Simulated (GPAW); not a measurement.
# CaCu2S2: what the settings do to the optical spectrum, part 2 of 2

Aim: to see which settings the spectrum of CaCu2S2 depends on, and what each costs.

GPAW 26.7.0; DFT, LDA, plane-wave PAW (GPAW data sets), scalar-relativistic, RPA, optical limit.

So far, electronic dielectric constant ε∞, mean over x, y and z (by symmetry where fewer were run): step 4 (dielectric function, RPA) 8.43.

## (8) ALDA kernel

The adiabatic LDA kernel adds short-range exchange and correlation to the response; in crystals it binds no excitons.

This step: DFT, LDA, plane-wave PAW (GPAW data sets), scalar-relativistic, linear-response TDDFT with the ALDA kernel, optical limit (GPAW 26.7.0).

df.py

```python
from gpaw.response.df import DielectricFunction

df = DielectricFunction('full.gpw', frequencies={'type': 'nonlinear', 'domega0': 0.03, 'omega2': 8},
                        ecut=30,
                        eta=0.1,
                        nbands=52,
                        txt='df.txt')
for direction in ['x']:
    df.get_dielectric_function(xc='ALDA', direction=direction, filename=f'df_{direction}.csv')
```

Run with:

```sh
$ OMP_NUM_THREADS=1 python df.py
```

Numbers of over 12 decimals in the logs are rounded to 6 here.

The log of the run:

```text
Using integrator: PointIntegrator
NonLinearFrequencyDescriptor(from 0.000 to 61.537 eV, 491 points)
Nonperiodic BCs:  [False False False]
Using integrator: PointIntegrator
NonLinearFrequencyDescriptor(from 0.000 to 61.537 eV, 491 points)
Nonperiodic BCs:  [False False False]

Calculating chi0 body with:
    Ground state adapter containing:
    Number of spins: 1
    Number of kpoints: 864
    Number of irreducible kpoints: 100
    Number of completely occupied states: 22
    Number of partially occupied states: 22

    Linear response parametrization:
    q_c: [0.0, 0.0, 0.0]
[...]
Calculating chi0 optical extensions with:
    Ground state adapter containing:
    Number of spins: 1
    Number of kpoints: 864
    Number of irreducible kpoints: 100
    Number of completely occupied states: 22
    Number of partially occupied states: 22

    Linear response parametrization:
    Number of frequency points: 491
    Planewave cutoff: 30.0
    Number of bands: 52
    Number of planewaves: 35
    Broadening (eta): 0.1
Integrating chi0 head and wings.

Symmetries of q_c:
    Direct symmetries (Uq -> q): 12
    Indirect symmetries (TUq -> q): 0
In total 12 allowed symmetries.

100 groups of equivalent kpoints. 88.425926% reduction.

Integral kind: spectral function wings
```

Wall time 49 s (1 thread of Arm Neoverse V2, shared host); peak memory 0.49 GiB.

Read-outs, printed or worked out from the files:

```
electronic dielectric constant ε∞ along x : 8.562
```

The runs together. Table of Im ε by photon energy; read off at these points:

| photon energy (eV) | base run | ALDA kernel |
| --- | --- | --- |
| 0.00 | 0 | 0 |
| 0.50 | 0.101 | 0.101 |
| 1.00 | 0.944 | 0.938 |
| 1.50 | 1.70 | 1.69 |
| 2.00 | 2.42 | 2.41 |
| 2.50 | 5.33 | 5.43 |
| 3.00 | 7.67 | 7.82 |
| 3.50 | 8.79 | 8.97 |
| 4.00 | 7.34 | 7.47 |
| 4.50 | 6.94 | 7.04 |
| 4.56 | 7.08 | 7.20 |
| 5.00 | 5.38 | 5.48 |
| 5.50 | 4.93 | 5.07 |
| 6.00 | 6.73 | 7.01 |
| 6.50 | 6.80 | 7.11 |
| 6.93 | 7.08 | 7.32 |
| 7.00 | 6.95 | 7.15 |
| 7.50 | 5.13 | 5.32 |
| 8.00 | 5.52 | 5.79 |
| 8.50 | 4.64 | 4.83 |
| 9.00 | 4.39 | 4.49 |
| 9.50 | 2.97 | 2.97 |
| 10.00 | 2.12 | 2.15 |
| 10.50 | 1.85 | 1.88 |
| 11.00 | 1.63 | 1.67 |
| 11.50 | 1.73 | 1.79 |
| 12.00 | 1.58 | 1.63 |
| 12.50 | 1.53 | 1.55 |
| 13.00 | 1.19 | 1.22 |
| 13.50 | 1.10 | 1.13 |
| 14.00 | 0.958 | 0.973 |
| 14.50 | 0.821 | 0.841 |
| 15.00 | 0.660 | 0.684 |
| 15.50 | 0.631 | 0.677 |
| 16.00 | 0.698 | 0.748 |
| 16.50 | 0.669 | 0.705 |
| 17.00 | 0.642 | 0.672 |
| 17.50 | 0.601 | 0.623 |
| 18.00 | 0.598 | 0.648 |
| 18.50 | 0.693 | 0.712 |

ε∞ along x goes from 8.41 to 8.56, at about the same cost with the bands' step included (this step alone took 49 s, against 46 s). The two runs hold different numbers of directions, so their times don't compare closely.

## (9) Coarser mesh, 6×6×6

A change of the response mesh tests the sum over the zone.

This step: DFT, LDA, plane-wave PAW (GPAW data sets), scalar-relativistic, bands at fixed density (GPAW 26.7.0).

nscf.py

```python
from ase.dft.bandgap import bandgap
from gpaw import GPAW, FermiDirac

calc = GPAW('gs.gpw').fixed_density(kpts={'size': (6, 6, 6), 'gamma': True}, nbands=58, convergence={'bands': 52},
                                    occupations=FermiDirac(0.001), txt='nscf.txt')
print('gap (eV)', bandgap(calc, output=None)[0])
print('direct gap (eV)', bandgap(calc, direct=True, output=None)[0])
print('top band over the Fermi level (eV)', min(calc.get_eigenvalues(kpt=k)[51] for k in range(len(calc.get_ibz_k_points()))) - calc.get_fermi_level())
calc.write('full.gpw', mode='all')
```

Run with:

```sh
$ OMP_NUM_THREADS=1 python nscf.py
```

The log of the run:

```text
Diagonalizing LCAO Hamiltonian
Converting LCAO to pw mode
convergence criteria:
- Maximum integral of absolute [eigenst]ate change: 4e-08 eV^2 / valence electron
maximum number of iterations: 150

SCF iterations
|iter     |      energy | eigst |  dens |
|iter:   1||             | +3.20 |       |
|iter:   2||             | +2.11 |       |
|iter:   3||             | +1.18 |       |
[...]
|iter:  12||             | -6.65 |       |
|iter:  13||             | -7.26 |       |
|iter:  14||             | -7.73c|       |
SCF steps: 14
  __  _  _
 | _ |_)|_||  |
 |__||  | ||/\| - 26.7.0

Versions:
  Python: 3.12.14
  ASE:    3.29.0
  Numpy:  2.5.5
  Scipy:  1.18.1
  Libxc:  7.0.0

Input parameters:
  mode=PW(ecut=500.0),
  convergence={'bands': 52},
  gpts=array([21, 21, 35]),
  kpts=MonkhorstPack(size=(6, 6, 6), gamma=True),
  maxiter=150,
  nbands=58,
  occupations=Occupations(name='fermi-dirac', width=0.001, fixmagmom=False),
  parallel={},
  xc=XC(name='LDA')

--- standard output ---
gap (eV) 0.970265
direct gap (eV) 0.970265
top band over the Fermi level (eV) 18.923675
```

Run time: 1.7 min. Hardware: 1 thread; peak memory 0.26 GiB.

Against step 3 (now k-mesh 6×6×6), the gap on the k-mesh stays at 0.97 eV.

## (10) Dielectric function on the coarser mesh, 6×6×6

This step: DFT, LDA, plane-wave PAW (GPAW data sets), scalar-relativistic, RPA, optical limit (GPAW 26.7.0).

Edit df.py of step 8 so:

```diff
@@ -8,2 +8,2 @@
 for direction in ['x']:
-    df.get_dielectric_function(xc='ALDA', direction=direction, filename=f'df_{direction}.csv')
+    df.get_dielectric_function(xc='RPA', direction=direction, filename=f'df_{direction}.csv')
```

Run with:

```sh
$ OMP_NUM_THREADS=1 python df.py
```

The log of the run:

```text
Using integrator: PointIntegrator
NonLinearFrequencyDescriptor(from 0.000 to 61.537 eV, 491 points)
Nonperiodic BCs:  [False False False]
Using integrator: PointIntegrator
NonLinearFrequencyDescriptor(from 0.000 to 61.537 eV, 491 points)
Nonperiodic BCs:  [False False False]

Calculating chi0 body with:
    Ground state adapter containing:
    Number of spins: 1
    Number of kpoints: 216
    Number of irreducible kpoints: 34
    Number of completely occupied states: 22
    Number of partially occupied states: 22

    Linear response parametrization:
    q_c: [0.0, 0.0, 0.0]
[...]
Calculating chi0 optical extensions with:
    Ground state adapter containing:
    Number of spins: 1
    Number of kpoints: 216
    Number of irreducible kpoints: 34
    Number of completely occupied states: 22
    Number of partially occupied states: 22

    Linear response parametrization:
    Number of frequency points: 491
    Planewave cutoff: 30.0
    Number of bands: 52
    Number of planewaves: 35
    Broadening (eta): 0.1
Integrating chi0 head and wings.

Symmetries of q_c:
    Direct symmetries (Uq -> q): 12
    Indirect symmetries (TUq -> q): 0
In total 12 allowed symmetries.

34 groups of equivalent kpoints. 84.259259% reduction.

Integral kind: spectral function wings
```

Wall time 18 s (1 thread); peak memory 0.3 GiB.

Numbers from this step:

* electronic dielectric constant ε∞ along x: 9.296

The sum runs over mesh points 0.31 Å⁻¹ apart with no interpolation, so peaks are partly noise of the mesh; over so small a direct gap single mesh points weigh heavily, so ε∞, n and their changes from run to run can be far off.

The Im ε has structure finer than the step of the table below, so its rows give means over 0.5 eV, whole bins alone (the curve runs from 0 to 18.9 eV). Peaks (eV: height): base run 3.47: 8.83, 6.93: 7.08; dielectric function on the coarser mesh, 6×6×6 0.98: 3.40, 2.10: 6.76, 2.86: 8.78, 3.34: 8.86, 3.94: 7.63, 4.61: 7.55, 6.99: 6.74.

The runs together. The Im ε by photon energy; means over each step:

| photon energy (eV) | base run | dielectric function on the coarser mesh, 6×6×6 |
| --- | --- | --- |
| 0.5 | 0.115 | 0.260 |
| 1.0 | 0.644 | 1.86 |
| 1.5 | 1.48 | 1.93 |
| 2.0 | 2.44 | 3.85 |
| 2.5 | 5.13 | 5.69 |
| 3.0 | 7.69 | 8.11 |
| 3.5 | 8.42 | 7.68 |
| 4.0 | 7.32 | 7.27 |
| 4.5 | 6.77 | 6.80 |
| 5.0 | 5.66 | 6.14 |
| 5.5 | 4.98 | 5.29 |
| 6.0 | 6.35 | 6.01 |
| 6.5 | 6.67 | 6.24 |
| 7.0 | 6.65 | 6.56 |
| 7.5 | 5.25 | 5.51 |
| 8.0 | 5.33 | 5.54 |
| 8.5 | 4.78 | 4.78 |
| 9.0 | 4.29 | 4.06 |
| 9.5 | 2.99 | 3.12 |
| 10.0 | 2.14 | 2.22 |
| 10.5 | 1.85 | 1.87 |
| 11.0 | 1.65 | 1.56 |
| 11.5 | 1.69 | 1.70 |
| 12.0 | 1.57 | 1.57 |
| 12.5 | 1.50 | 1.40 |
| 13.0 | 1.21 | 1.24 |
| 13.5 | 1.10 | 1.14 |
| 14.0 | 0.957 | 0.988 |
| 14.5 | 0.812 | 0.848 |
| 15.0 | 0.669 | 0.641 |
| 15.5 | 0.644 | 0.667 |
| 16.0 | 0.692 | 0.638 |
| 16.5 | 0.673 | 0.634 |
| 17.0 | 0.645 | 0.677 |
| 17.5 | 0.599 | 0.570 |
| 18.0 | 0.601 | 0.619 |
| 18.5 | 0.672 | 0.726 |

ε∞ along x goes from 8.41 to 9.30, in 35 % of the base run's time with the bands' step included (this step alone took 18 s, against 46 s). The two runs hold different numbers of directions, so their times don't compare closely.

## (11) Cost and result

Times include the step that made the bands; memory is that of the last step alone.

Times are for 1 thread of Arm Neoverse V2, shared host. The series side by side:

| no. | run | electronic dielectric constant ε∞ along x | time | memory (GiB) |
| --- | --- | --- | --- | --- |
| 1 | dielectric function, RPA | 8.410 | 5.6 min | 0.31 |
| 2 | bootstrap kernel with scissors of 1 eV | 7.749 | 5.6 min | 0.32 |
| 3 | fewer bands | 8.094 | 5.2 min | 0.31 |
| 4 | broadening, 0.3 eV | 8.349 | 5.6 min | 0.31 |
| 5 | ALDA kernel | 8.562 | 5.6 min | 0.49 |
| 6 | dielectric function on the coarser mesh, 6×6×6 | 9.296 | 2 min | 0.3 |

## (12) What came out

| Item | Value |
| --- | --- |
| electronic dielectric constant ε∞, mean over x, y and z (by symmetry where fewer were run) (RPA) | 8.43 |

What this shows: ε∞ moves most in “dielectric function on the coarser mesh, 6×6×6, E ∥ x” (+11 %), “bootstrap kernel with scissors of 1 eV, E ∥ x” (-8 %) and “fewer bands, E ∥ x” (-4 %). It changes by under 1 % in “broadening, 0.3 eV, E ∥ x”. On the mesh the gap is 0.97 eV and the least direct gap 0.97 eV. Across the runs of step 11 the electronic dielectric constant ε∞ along x runs from 7.75 (bootstrap kernel with scissors of 1 eV) to 9.30 (dielectric function on the coarser mesh, 6×6×6), while the wall time spans a factor of 2.9. In the base spectrum excitons and phonon-assisted transitions are missing; LDA gaps are as a rule too small, which pulls the onset down and ε∞ up. Long-range and bootstrap kernels model the attraction of electron and hole only roughly. The curves end at 19 eV, about where the summed bands run out. In this version of GPAW the matrix elements of the optical limit are incomplete, which can lower ε − 1 by up to a tenth where first-row anions or d states rule, and shift it by more in d metals. In the base run the sum runs over mesh points 0.16 Å⁻¹ apart with no interpolation, so peaks are partly noise of the mesh; over so small a direct gap single mesh points weigh heavily, so ε∞, n and their changes from run to run can be far off.

[Machine, clock and banner lines and Python warnings are left out of the logs.]

[Logs are printed without paths, hosts, clocks, repeated set-up lines and the standing remarks that a program may print on its own settings, such as how far it seeks lower states.]

[Hosts, paths, dates, database ids (printed as entryN), source tags and the programs' standing remarks are cut or masked in the printed files.]
